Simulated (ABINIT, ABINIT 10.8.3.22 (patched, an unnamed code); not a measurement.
**How the form of the self-energy moves the gap of AlN (P6_3mc)**

Wanted: the gap of AlN (P6_3mc) under several approximations, with cost.

Program: ABINIT 10.8.3.22 (patched build). Level of theory: LDA and many-body steps on it, plane waves. Results are calculated unless marked as measured.

Most raw output is cut from this account.

The database entry behind the starting cell differs from later determinations by our own check (inner coordinate u about 0.002 short), so it need not match the best structure at ambient conditions.

## 1. The starting structure

Symmetry: P6_3mc, No. 186, hexagonal system. The conventional cell has a = 3.113 Å, b = 3.113 Å, c = 4.981 Å, α = 90.00°, β = 90.00°, γ = 120.00°. Nearest to Al lie 4 N at 1.89 Å. N has 4 Al at 1.89 Å nearest. Farther neighbours and most contacts between anions are not listed.

The cell and positions come from the Crystallography Open Database and are kept as given unless a step says otherwise.

## 2. Empty states on the mesh, 3×3×2 mesh, 144 bands

This step: ABINIT 10.8.3.22 (patched build); DFT, LDA, plane waves, norm-conserving pseudopotentials.

The sums over transitions need many empty states on a uniform mesh; this step solves for them.

Contents of run.abi:

```
acell 3*1.0 Angstrom
rprim 
  3.113000000011 -0.000000000003 0.000000000000
  -1.556500000003 2.695937081992 0.000000000000
  0.000000000000 0.000000000000 4.981000000000
ntypat 2
znucl 13 7
natom 4
typat 1 1 2 2
xred 
  0.333333333333 0.666666666667 0.000000000000
  0.666666666667 0.333333333333 0.500000000000
  0.333333333333 0.666666666667 0.380000000000
  0.666666666667 0.333333333333 0.880000000000
pp_dirpath "pseudos"
pseudos "Al.upf, N.upf"
ecut 36
ngkpt 3 3 2
nshiftk 1
shiftk 0 0 0
kptopt 1
chksymbreak 0
iscf -2
irdden 1
istwfk *1
nband 144
nbdbuf 12
tolwfr 1e-09
nstep 60
prtvol 0
indata_prefix "in"
outdata_prefix "out"
tmpdata_prefix "tmp"
```

On the command line:

```
> abinit run.abi > log
```

Wall time 62 s (1 MPI rank of Arm Neoverse V2, shared host); peak memory 0.1 GiB.

Numbers from this step:

```yaml
gap: 4.255 eV
k_of_the_valence_top: 0, 0, 0
k_of_the_conduction_bottom: 0, 0, 0
least_direct_gap: 4.255 eV
k_points_computed: 6
lowest_point_of_the_top_converged_band_above_the_valence_top: 105.1091 eV
```

On this mesh the gap is 4.255 eV.

The density comes from a self-consistent run that is not shown.

## 3. Screening, 3×3×2 mesh, 58 bands, screening to 141.5 eV

The RPA dielectric matrix is built and inverted for each q.

This step: RPA screening on LDA, plane waves, norm-conserving pseudopotentials.

run.abi, as its differences from that of step 2:

```diff
@@ -22,10 +22,11 @@
 chksymbreak 0
-iscf -2
-irdden 1
 istwfk *1
-nband 144
-nbdbuf 12
-tolwfr 1e-09
-nstep 60
-prtvol 0
+occopt 1
+irdwfk 1
+optdriver 3
+nband 58
+ecuteps 5.2
+inclvkb 2
+awtr 1
+symchi 1
 indata_prefix "in"
```

On the command line:

```
> abinit run.abi > log
```

Wall time 8.5 s (1 MPI rank); peak memory 0.15 GiB.

Numbers from this step:

```
ε∞ with local fields, on this mesh, along the program's q direction : 5.048
the same without local fields                                       : 5.521
plasma frequency                                                    : 22.97 eV
plane waves in the screening matrix                                 : 147
```

Local fields lower ε∞ by 9 %. On a Γ-centred mesh this coarse the value itself is usually too large, while a short band sum pulls it down.

## 4. G0W0, Godby-Needs plasmon pole

The self-energy is evaluated for the states that the input lists, and the levels follow from it, in one-shot runs by the linearised quasiparticle equation.

This step: G0W0 on LDA, plane waves, norm-conserving pseudopotentials.

run.abi, as its differences from that of step 3:

```diff
@@ -25,8 +25,15 @@
 irdwfk 1
-optdriver 3
+optdriver 4
 nband 58
+gwcalctyp 0
+ecutsigx 36
+symsigma 1
+nkptgw 1
+kptgw 
+  0.0000000000 0.0000000000 0.0000000000
+bdgw 
+  6 10
 ecuteps 5.2
-inclvkb 2
-awtr 1
-symchi 1
+irdscr 1
+ppmodel 1
 indata_prefix "in"
```

On the command line:

```
> abinit run.abi > log
```

Run time: 3.3 s. Hardware: 1 MPI rank; peak memory 0.16 GiB.

Numbers from this step:

```
G0W0 gap on the points computed              : 5.594 eV
starting gap on the mesh                     : 4.255 eV
k of the valence top                         : 0, 0, 0
k of the conduction bottom                   : 0, 0, 0
Z at the valence top                         : 0.793
Z at the conduction bottom                   : 0.818
least direct G0W0 gap on the computed points : 5.594 eV
```

The gap on the mesh goes from 4.26 eV to 5.59 eV, a correction of +1.34 eV.

## 5. G0W0, Engel-Farid plasmon pole

run.abi, as its differences from that of step 4:

```diff
@@ -37,3 +37,3 @@
 irdscr 1
-ppmodel 1
+ppmodel 4
 indata_prefix "in"
```

On the command line:

```
> abinit run.abi > log
```

Elapsed: 2.3 s, on 1 MPI rank; peak memory 0.16 GiB.

Numbers from this step:

| Quantity | Value |
| --- | --- |
| G0W0 gap on the points computed | 5.626 eV |
| starting gap on the mesh | 4.255 eV |
| k of the valence top | 0, 0, 0 |
| k of the conduction bottom | 0, 0, 0 |
| Z at the valence top | 0.806 |
| Z at the conduction bottom | 0.831 |
| least direct G0W0 gap on the computed points | 5.626 eV |

Against G0W0 in ABINIT (3×3×2 mesh, 58 bands, screening to 141.5 eV, Godby-Needs plasmon pole), the gap moves by +0.032 eV.

## 6. G0W0, Hybertsen-Louie plasmon pole

run.abi, as its differences from that of step 5:

```diff
@@ -37,3 +37,3 @@
 irdscr 1
-ppmodel 4
+ppmodel 2
 indata_prefix "in"
```

On the command line:

```
> abinit run.abi > log
```

Wall time 3.2 s (1 MPI rank); peak memory 0.16 GiB.

This step gave:

```
G0W0 gap on the points computed              : 5.587 eV
starting gap on the mesh                     : 4.255 eV
k of the valence top                         : 0, 0, 0
k of the conduction bottom                   : 0, 0, 0
least direct G0W0 gap on the computed points : 5.587 eV
```

Against G0W0 in ABINIT (3×3×2 mesh, 58 bands, screening to 141.5 eV, Godby-Needs plasmon pole), the gap moves by −0.007 eV.

## 7. One-shot COHSEX

This step: one-shot COHSEX on LDA, plane waves, norm-conserving pseudopotentials.

run.abi, as its differences from that of step 6:

```diff
@@ -27,3 +27,3 @@
 nband 58
-gwcalctyp 0
+gwcalctyp 7
 ecutsigx 36
@@ -37,3 +37,2 @@
 irdscr 1
-ppmodel 2
 indata_prefix "in"
```

On the command line:

```
> abinit run.abi > log
```

Wall time 1.7 s (1 MPI rank); peak memory 0.12 GiB.

Numbers from this step:

```yaml
quasiparticle_gap_on_the_points_computed: 6.927 eV
starting_gap_on_the_mesh: 4.255 eV
k_of_the_valence_top: 0, 0, 0
k_of_the_conduction_bottom: 0, 0, 0
least_direct_quasiparticle_gap_on_the_computed_points: 6.927 eV
```

Against G0W0 in ABINIT (3×3×2 mesh, 58 bands, screening to 141.5 eV, Godby-Needs plasmon pole), the gap moves by +1.333 eV.

## 8. One-shot Hartree-Fock

This step: one-shot Hartree-Fock on LDA, plane waves, norm-conserving pseudopotentials.

run.abi, as its differences from that of step 7:

```diff
@@ -26,4 +26,4 @@
 optdriver 4
-nband 58
-gwcalctyp 7
+nband 12
+gwcalctyp 5
 ecutsigx 36
@@ -35,4 +35,4 @@
   6 10
-ecuteps 5.2
-irdscr 1
+ixc_sigma 40
+fftgw 31
 indata_prefix "in"
```

On the command line:

```
> abinit run.abi > log
```

Run time: 1.6 s. Hardware: 1 MPI rank; peak memory 0.1 GiB.

Numbers from this step:

- quasiparticle gap on the points computed: 12.99 eV
- starting gap on the mesh: 4.255 eV
- k of the valence top: 0, 0, 0
- k of the conduction bottom: 0, 0, 0
- least direct quasiparticle gap on the computed points: 12.99 eV

Against G0W0 in ABINIT (3×3×2 mesh, 58 bands, screening to 141.5 eV, Godby-Needs plasmon pole), the gap moves by +7.400 eV.

## 9. Screening, 3×3×2 mesh, 58 bands, screening to 141.5 eV

This step: RPA screening on LDA, plane waves, norm-conserving pseudopotentials.

run.abi, as its differences from that of step 8:

```diff
@@ -25,14 +25,14 @@
 irdwfk 1
-optdriver 4
-nband 12
-gwcalctyp 5
-ecutsigx 36
-symsigma 1
-nkptgw 1
-kptgw 
-  0.0000000000 0.0000000000 0.0000000000
-bdgw 
-  6 10
-ixc_sigma 40
-fftgw 31
+optdriver 3
+nband 58
+ecuteps 5.2
+inclvkb 2
+awtr 1
+symchi 1
+gwcalctyp 2
+nfreqre 16
+freqremax 40 eV
+nfreqim 8
+spmeth 1
+nomegasf 120
 indata_prefix "in"
```

On the command line:

```
> abinit run.abi > log
```

The job ended after 10 s (1 MPI rank; peak memory 0.2 GiB).

Numbers from this step:

| Property | Result |
| --- | --- |
| ε∞ with local fields, on this mesh, along the program's q direction | 5.056 |
| the same without local fields | 5.530 |
| plasma frequency | 22.97 eV |
| plane waves in the screening matrix | 147 |

## 10. G0W0, contour deformation

This step: G0W0 on LDA, plane waves, norm-conserving pseudopotentials.

run.abi, as its differences from that of step 9:

```diff
@@ -25,14 +25,14 @@
 irdwfk 1
-optdriver 3
+optdriver 4
 nband 58
+gwcalctyp 2
+ecutsigx 36
+symsigma 1
+nkptgw 1
+kptgw 
+  0.0000000000 0.0000000000 0.0000000000
+bdgw 
+  6 10
 ecuteps 5.2
-inclvkb 2
-awtr 1
-symchi 1
-gwcalctyp 2
-nfreqre 16
-freqremax 40 eV
-nfreqim 8
-spmeth 1
-nomegasf 120
+irdscr 1
 indata_prefix "in"
```

On the command line:

```
> abinit run.abi > log
```

Wall time 2.9 s (1 MPI rank); peak memory 0.2 GiB.

This step gave:

```
G0W0 gap on the points computed              : 5.623 eV
starting gap on the mesh                     : 4.255 eV
k of the valence top                         : 0, 0, 0
k of the conduction bottom                   : 0, 0, 0
least direct G0W0 gap on the computed points : 5.623 eV
```

Against G0W0 in ABINIT (3×3×2 mesh, 58 bands, screening to 141.5 eV, Godby-Needs plasmon pole), the gap moves by +0.029 eV.

## 11. The runs together

Times are wall times on 1 MPI rank of Arm Neoverse V2, shared host, good to a factor of about two. A run's time includes the screening step that it read.

```
                               run   mesh  bands  screening cutoff (eV)  DFT gap (eV)  gap on the mesh (eV)  direct (eV)  ε∞ used   time
    G0W0, Godby-Needs plasmon pole  3×3×2     58                  141.5         4.255                 5.594        5.594     5.05   12 s
    G0W0, Engel-Farid plasmon pole  3×3×2     58                  141.5         4.255                 5.626        5.626     5.05   11 s
G0W0, Hybertsen-Louie plasmon pole  3×3×2     58                  141.5         4.255                 5.587        5.587     5.05   12 s
                   one-shot COHSEX  3×3×2     58                  141.5         4.255                 6.927        6.927     5.05   10 s
             one-shot Hartree-Fock  3×3×2      -                      -         4.255                12.994       12.994        -  1.6 s
         G0W0, contour deformation  3×3×2     58                  141.5         4.255                 5.623        5.623     5.06   13 s
```

## 12. Summary of results

| Item | Value |
| --- | --- |
| G0W0, Godby-Needs plasmon pole | 5.594 eV |
| G0W0, Engel-Farid plasmon pole | 5.626 eV |
| G0W0, Hybertsen-Louie plasmon pole | 5.587 eV |
| one-shot COHSEX | 6.927 eV |
| one-shot Hartree-Fock | 12.994 eV |
| G0W0, contour deformation | 5.623 eV |
| known limits | not at the basis limit; coarse k mesh |

**Reading.** G0W0, Engel-Farid plasmon pole: +0.032 eV against G0W0, Godby-Needs plasmon pole. G0W0, Hybertsen-Louie plasmon pole: −0.007 eV against G0W0, Godby-Needs plasmon pole. One-shot COHSEX: +1.333 eV against G0W0, Godby-Needs plasmon pole. One-shot Hartree-Fock: +7.400 eV against G0W0, Godby-Needs plasmon pole. G0W0, contour deformation: +0.029 eV against G0W0, Godby-Needs plasmon pole. Bare exchange alone opens the gap to 12.99 eV; against G0W0, correlation takes back 7.40 eV. Static COHSEX lies above G0W0: it lacks the factor Z and overstates the Coulomb hole of the filled states. Bands and cutoff are finite, so the gap is not at the basis limit. The miss can reach some tenths of an eV and take either sign; the mesh is an error of its own. In the G0W0 runs levels were corrected at 1 k point alone, so a gap called «on the mesh» is the least over those, and an edge elsewhere would be missed. The 3×3×2 mesh is coarse for this cell, which bears on the long-range parts of exchange and screening.

[Paths, hosts, dates, memory and timing lines, banners, echoed tables and standing remarks are left out of the program output.]

[Logs are printed without paths, hosts, clocks, repeated set-up lines and the standing remarks that a program may print on its own settings, such as how far it seeks lower states.]

[Runs of the session that timed out or met a known fault of the program may be left out.]

[Hosts, paths, dates, database ids (printed as entryN), source tags and the programs' standing remarks are cut or masked in the printed files.]

[G0W0 gaps are taken among the corrected bands and points alone; a level outside them can change the order at an edge.]

[Where the unnamed code stands beside ABINIT at settings called matched, ABINIT's density can come from a denser mesh and the files from another edition; pairs whose starting gaps differed by over 0.03 eV were left out, so agreement reads better than it is.]
